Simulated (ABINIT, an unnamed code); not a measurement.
# A GW chain in ABINIT: BN (R3m), part 3 of 3

Aim: the G0W0 gap of BN (R3m) on LDA, step by step.

ABINIT 10.8.3.22 (patched build); LDA and many-body steps on it, plane waves. Known limits of the many-body steps: not at the basis limit.

So far. Step 3 (Bands along the symmetry lines): The gap is 4.076 eV, −0.018 eV from the run before at this level. Step 4 (Empty states on the mesh, 6×6×6 mesh, 37 bands): On this mesh the gap is 4.132 eV. The earlier step found 4.093 eV, so this mesh misses an edge.

### 5. Screening, 6×6×6 mesh, 33 bands, screening to 176.9 eV

The RPA dielectric matrix is built and inverted for each q.

This step: RPA screening on LDA, plane waves, norm-conserving pseudopotentials.

run.abi reads:

```
acell 3*1.0 Angstrom
rprim 
  1.251121783212 0.722335498301 3.372934403305
  -1.251121783212 0.722335498301 3.372934403305
  -0.000000000000 -1.444670996678 3.372934403289
ntypat 2
znucl 5 7
natom 2
typat 1 2
xred 
  0.999671200000 0.999671200000 0.999671200000
  0.332761800000 0.332761800000 0.332761800000
pp_dirpath "pseudos"
pseudos "B.upf, N.upf"
ecut 36
ngkpt 6 6 6
nshiftk 1
shiftk 0 0 0
kptopt 1
chksymbreak 0
istwfk *1
occopt 1
irdwfk 1
optdriver 3
nband 33
ecuteps 6.5
inclvkb 2
awtr 1
symchi 1
indata_prefix "in"
outdata_prefix "out"
tmpdata_prefix "tmp"
```

The run is started by

```console
$ abinit run.abi > log
```

Numbers of over 12 decimals in the logs are rounded to 6 here.

The log of the run:

```text
.Version 10.8.3.22 of ABINIT. v10.8.2 released Aug 2026.

 Symmetries : space group R3 m (#160); Bravais hR (rhombohedral)
[... echo of the input left out ...]
== DATASET  1 ==================================================================
-   mpi_nproc: 1, omp_nthreads: -1 (-1 if OMP is not activated)

--- !DatasetInfo
iteration_state: {dtset: 1, }
dimensions: {natom: 2, nkpt: 32, mband: 33, nsppol: 1, nspinor: 1, nspden: 1, mpw: 1289, }
cutoff_energies: {ecut:  36.0, pawecutdg:  -1.0, }
electrons: {nelect:   8.00000000E+00, charge:   0.00000000E+00, occopt:   1.00000000E+00, tsmear:   1.00000000E-02, }

 SCREENING: Calculation of the susceptibility and dielectric matrices

 Based on a program developped by R.W. Godby, V. Olevano, G. Onida, and L. Reining.
 Incorporated in ABINIT by V. Olevano, G.-M. Rignanese, and M. Torrent.
.Using double precision arithmetic ; gwpc =  8

[... cell and pseudopotentials left out ...]
--------------------------------------------------------------------------------

 ==== K-mesh for the wavefunctions ====
 Number of points in the irreducible wedge :    32
[... list of points left out ...]
 Together with  6 symmetry operations and time-reversal symmetry
 yields   216 points in the full Brillouin Zone.

 ==== Q-mesh for the screening function ====
 Number of points in the irreducible wedge :    32
[... list of points left out ...]
 Together with  6 symmetry operations and time-reversal symmetry
 yields   216 points in the full Brillouin Zone.

 setmesh: FFT mesh size selected  =    27x   27x   27
          total number of points  =        19683

 vcoul_init : cutoff-mode = AUXILIARY_FUNCTION
 q-points for optical limit:   1
     1)      0.000010    0.000020    0.000030

- screening: taking advantage of time-reversal symmetry
- Maximum band index for partially occupied states nbvw = 4
- Remaining bands to be divided among processors   nbcw = 29
- Number of bands treated by each node ~29

 Number of electrons calculated from density =    8.0000; Expected =    8.0000
 average of density, n =  0.064818
 r_s =    1.5443
 omega_plasma =   24.5586 [eV]

 calculating chi0 at frequencies [eV] :
  1    0.000000E+00    0.000000E+00
  2    0.000000E+00    2.455859E+01

--------------------------------------------------------------------------------
  q-point number  1        q = ( 0.000000, 0.000000, 0.000000) [r.l.u.]
--------------------------------------------------------------------------------
[... chi0 elements left out ...]
 For q-point:  0.000010 0.000020 0.000030
  dielectric constant =   3.8572
  dielectric constant without local fields =   4.2263

  Average fulfillment of the sum rule on Im[epsilon] for q-point    1 :     63.22  [%]
[... wings left out ...]
  q-point number  2        q = ( 0.166667, 0.000000, 0.000000) [r.l.u.]
--------------------------------------------------------------------------------
[... chi0 elements left out ...]
  Average fulfillment of the sum rule on Im[epsilon] for q-point    2 :     86.41  [%]

 [... 30 further q-points ...]
```

This step gave:

* ε∞ with local fields, on this mesh, along the program's q direction: 3.857
* the same without local fields: 4.226
* plasma frequency: 24.56 eV
* plane waves in the screening matrix: 97

Local fields lower ε∞ by 9 %.

### 6. Self-energy, 6×6×6 mesh, 33 bands, screening to 176.9 eV

The self-energy is evaluated for the states that the input lists, and the levels follow from it, in one-shot runs by the linearised quasiparticle equation.

This step: G0W0 on LDA, plane waves, norm-conserving pseudopotentials.

Changes to run.abi since step 5:

```diff
@@ -23,8 +23,19 @@
 irdwfk 1
-optdriver 3
+optdriver 4
 nband 33
+gwcalctyp 0
+ecutsigx 36
+symsigma 1
+nkptgw 3
+kptgw 
+  -0.3333333333 0.3333333333 0.0000000000
+  0.5000000000 0.5000000000 0.0000000000
+  0.0000000000 0.0000000000 0.0000000000
+bdgw 
+  3 6
+  3 6
+  3 7
 ecuteps 6.5
-inclvkb 2
-awtr 1
-symchi 1
+irdscr 1
+ppmodel 1
 indata_prefix "in"
```

The run is started by

```console
$ abinit run.abi > log
```

The log of the run:

```text
.Version 10.8.3.22 of ABINIT. v10.8.2 released Aug 2026.

 Symmetries : space group R3 m (#160); Bravais hR (rhombohedral)
[... echo of the input left out ...]
== DATASET  1 ==================================================================
-   mpi_nproc: 1, omp_nthreads: -1 (-1 if OMP is not activated)

--- !DatasetInfo
iteration_state: {dtset: 1, }
dimensions: {natom: 2, nkpt: 32, mband: 33, nsppol: 1, nspinor: 1, nspden: 1, mpw: 1289, }
cutoff_energies: {ecut:  36.0, pawecutdg:  -1.0, }
electrons: {nelect:   8.00000000E+00, charge:   0.00000000E+00, occopt:   1.00000000E+00, tsmear:   1.00000000E-02, }

 SIGMA: Calculation of the GW corrections

 Based on a program developped by R.W. Godby, V. Olevano, G. Onida, and L. Reining.
 Incorporated in ABINIT by V. Olevano, G.-M. Rignanese, and M. Torrent.
.Using double precision arithmetic ; gwpc =  8

[... cell and pseudopotentials left out ...]
--------------------------------------------------------------------------------

 ==== K-mesh for the wavefunctions ====
 Number of points in the irreducible wedge :    32
[... list of points left out ...]
 Together with  6 symmetry operations and time-reversal symmetry
 yields   216 points in the full Brillouin Zone.

 ==== Q-mesh for screening function ====
 Number of points in the irreducible wedge :    32
[... list of points left out ...]
 Together with  6 symmetry operations and time-reversal symmetry
 yields   216 points in the full Brillouin Zone.

 vcoul_init : cutoff-mode = AUXILIARY_FUNCTION
 q-points for optical limit:   1
     1)      0.000010    0.000020    0.000030
 setmesh: FFT mesh size selected  =    40x   40x   40
          total number of points  =        64000

 Number of electrons calculated from density =    8.0000; Expected =    8.0000
 average of density, n =  0.064818
 r_s =    1.5443
 omega_plasma =   24.5586 [eV]

 === KS Band Gaps ===
  >>>> For spin  1
   Minimum direct gap =   4.5877 [eV], located at k-point      :  -0.3333  0.3333  0.0000
   Fundamental gap    =   4.1319 [eV], Top of valence bands at :  -0.3333  0.3333  0.0000
                                       Bottom of conduction at :   0.5000  0.5000  0.0000
 SIGMA fundamental parameters:
 PLASMON POLE MODEL  1
 number of plane-waves for SigmaX                 1259
 number of plane-waves for SigmaC and W             97
 number of plane-waves for wavefunctions          1259
 number of bands                                    33
 number of independent spin polarizations            1
 number of spinorial components                      1
 number of k-points in IBZ                          32
 number of q-points in IBZ                          32
 number of symmetry operations                       6
 number of k-points in BZ                          216
 number of q-points in BZ                          216
 number of frequencies for dSigma/dE                 9
 frequency step for dSigma/dE [eV]                0.25
 number of omega for Sigma on real axis              0
 max omega for Sigma on real axis  [eV]           0.00
 zcut for avoiding poles [eV]                     0.10

 EPSILON^-1 parameters (SCR file):
 dimension of the eps^-1 matrix on file             97
 dimension of the eps^-1 matrix used                97
 number of plane-waves for wavefunctions          1259
 number of bands                                    33
 number of q-points in IBZ                          32
 number of frequencies                               2
 number of real frequencies                          1
 number of imag frequencies                          1

 matrix elements of self-energy operator (all in [eV])

 Perturbative Calculation

--- !SelfEnergy_ee
iteration_state: {dtset: 1, }
kpoint     : [  -0.333,    0.333,    0.000, ]
spin       : 1
KS_gap     :    4.588
QP_gap     :    6.276
Delta_QP_KS:    1.689
data: !SigmaeeData |
     Band     E0 <VxcDFT>   SigX SigC(E0)      Z dSigC/dE  Sig(E)    E-E0       E
        3  -4.648 -15.963 -22.788   4.727   0.781  -0.280 -17.601  -1.639  -6.286
        4   2.395 -16.410 -19.886   2.729   0.803  -0.246 -17.010  -0.600   1.795
        5   6.983 -11.164  -5.695  -4.153   0.827  -0.210 -10.076   1.088   8.071
        6  14.468  -9.591  -3.736  -4.464   0.835  -0.198  -8.430   1.161  15.629

--- !SelfEnergy_ee
iteration_state: {dtset: 1, }
kpoint     : [   0.500,    0.500,    0.000, ]
spin       : 1
KS_gap     :    5.326
QP_gap     :    7.162
Delta_QP_KS:    1.836
data: !SigmaeeData |
     Band     E0 <VxcDFT>   SigX SigC(E0)      Z dSigC/dE  Sig(E)    E-E0       E
        3  -1.762 -17.243 -22.808   4.145   0.795  -0.258 -18.371  -1.129  -2.891
        4   1.201 -15.176 -19.036   2.867   0.803  -0.246 -15.973  -0.797   0.404
        5   6.527 -10.921  -5.901  -3.775   0.834  -0.199  -9.883   1.039   7.566
        6  12.376 -13.126  -6.810  -4.625   0.825  -0.212 -11.731   1.395  13.771

--- !SelfEnergy_ee
iteration_state: {dtset: 1, }
kpoint     : [   0.000,    0.000,    0.000, ]
spin       : 1
KS_gap     :    6.183
QP_gap     :    7.867
Delta_QP_KS:    1.684
data: !SigmaeeData |
     Band     E0 <VxcDFT>   SigX SigC(E0)      Z dSigC/dE  Sig(E)    E-E0       E
        3   1.096 -18.219 -22.907   3.558   0.807  -0.238 -19.131  -0.912   0.184
        4   1.096 -18.219 -22.907   3.558   0.807  -0.238 -19.131  -0.912   0.184
        5   7.279  -8.999  -4.376  -3.715   0.850  -0.176  -8.227   0.773   8.051
        6  14.067 -14.384  -7.395  -4.536   0.828  -0.207 -12.352   2.032  16.098
        7  14.067 -14.384  -7.395  -4.536   0.828  -0.207 -12.352   2.032  16.098

== END DATASET(S) ==============================================================
================================================================================

 -outvars: echo values of variables after computation  --------
           etotal      0.0000000000E+00
            nband          33
             nkpt          32
          spgroup         160
 [... the other variables as echoed above ...]

 Calculation completed.
```

Numbers from this step:

```
G0W0 gap on the points computed              : 5.771 eV
starting gap on the mesh                     : 4.132 eV
k of the valence top                         : -0.3333, 0.3333, 0
k of the conduction bottom                   : 0.5, 0.5, 0
Z at the valence top                         : 0.803
Z at the conduction bottom                   : 0.834
least direct G0W0 gap on the computed points : 6.276 eV
```

The gap on the mesh goes from 4.13 eV to 5.77 eV, a correction of +1.64 eV. The start differs from the 4.09 eV found before because the two sample other k points.

Limits: finite bands, cutoff and mesh. v1 is the top filled band, c1 the lowest empty one. The levels before and after the correction (eV, zero at the valence-band top of each column):

|  | conduction bottom | valence top |
| --- | --- | --- |
| Kohn-Sham | 4.13 | 0.00 |
| G0W0 | 5.77 | 0.00 |

|  | level | energy (eV) |
| --- | --- | --- |
| Kohn-Sham | (-0.333 0.333 0) v2 | -7.043 |
| Kohn-Sham | (-0.333 0.333 0) v1 | 0.000 |
| Kohn-Sham | (-0.333 0.333 0) c1 | 4.588 |
| Kohn-Sham | (-0.333 0.333 0) c2 | 12.073 |
| Kohn-Sham | (0.5 0.5 0) v2 | -4.157 |
| Kohn-Sham | (0.5 0.5 0) v1 | -1.194 |
| Kohn-Sham | (0.5 0.5 0) c1 | 4.132 |
| Kohn-Sham | (0.5 0.5 0) c2 | 9.981 |
| G0W0 | (-0.333 0.333 0) v2 | -8.081 |
| G0W0 | (-0.333 0.333 0) v1 | 0.000 |
| G0W0 | (-0.333 0.333 0) c1 | 6.276 |
| G0W0 | (-0.333 0.333 0) c2 | 13.834 |
| G0W0 | (0.5 0.5 0) v2 | -4.686 |
| G0W0 | (0.5 0.5 0) v1 | -1.391 |
| G0W0 | (0.5 0.5 0) c1 | 5.771 |
| G0W0 | (0.5 0.5 0) c2 | 11.976 |

### 8. Outcome

```json
{
 "LDA gap": "4.08 eV, indirect",
 "G0W0 gap on the mesh": "5.77 eV",
 "G0W0 gap over the zone (rigid shift)": "5.71 eV",
 "GW settings": "6×6×6 mesh, 33 bands, screening to 176.9 eV, Godby-Needs plasmon pole",
 "known limits": "not at the basis limit"
}
```

In words: G0W0 moves the gap on the mesh from 4.13 eV to 5.77 eV (+1.64 eV), with Z of 0.80 and 0.83 at the edges. The mesh misses the band edges by 0.06 eV in all; a rigid shift gives 5.71 eV for the zone. Local fields lower the RPA ε∞ on this mesh from 4.23 to 3.86. Only 3 of the mesh's irreducible points were corrected, so a valley elsewhere could overtake. The dearest step here is «screening». Bands and cutoff are finite, so the gap is not at the basis limit. The miss can reach some tenths of an eV and take either sign; the mesh is an error of its own. In the G0W0 run levels were corrected at 3 k points alone, so a gap called «on the mesh» is the least over those, and an edge elsewhere would be missed. A denser mesh or path gives a starting gap of 4.08 eV: the GW mesh misses a band edge, so its gaps are not the fundamental one.

[Paths, hosts, dates, memory and timing lines, banners, echoed tables and standing remarks are left out of the program output.]

[Logs are printed without paths, hosts, clocks, repeated set-up lines and the standing remarks that a program may print on its own settings, such as how far it seeks lower states.]

[Runs of the session that timed out or met a known fault of the program may be left out.]

[Hosts, paths, dates, database ids (printed as entryN), source tags and the programs' standing remarks are cut or masked in the printed files.]

[G0W0 gaps are taken among the corrected bands and points alone; a level outside them can change the order at an edge.]

[Where the unnamed code stands beside ABINIT at settings called matched, ABINIT's density can come from a denser mesh and the files from another edition; pairs whose starting gaps differed by over 0.03 eV were left out, so agreement reads better than it is.]
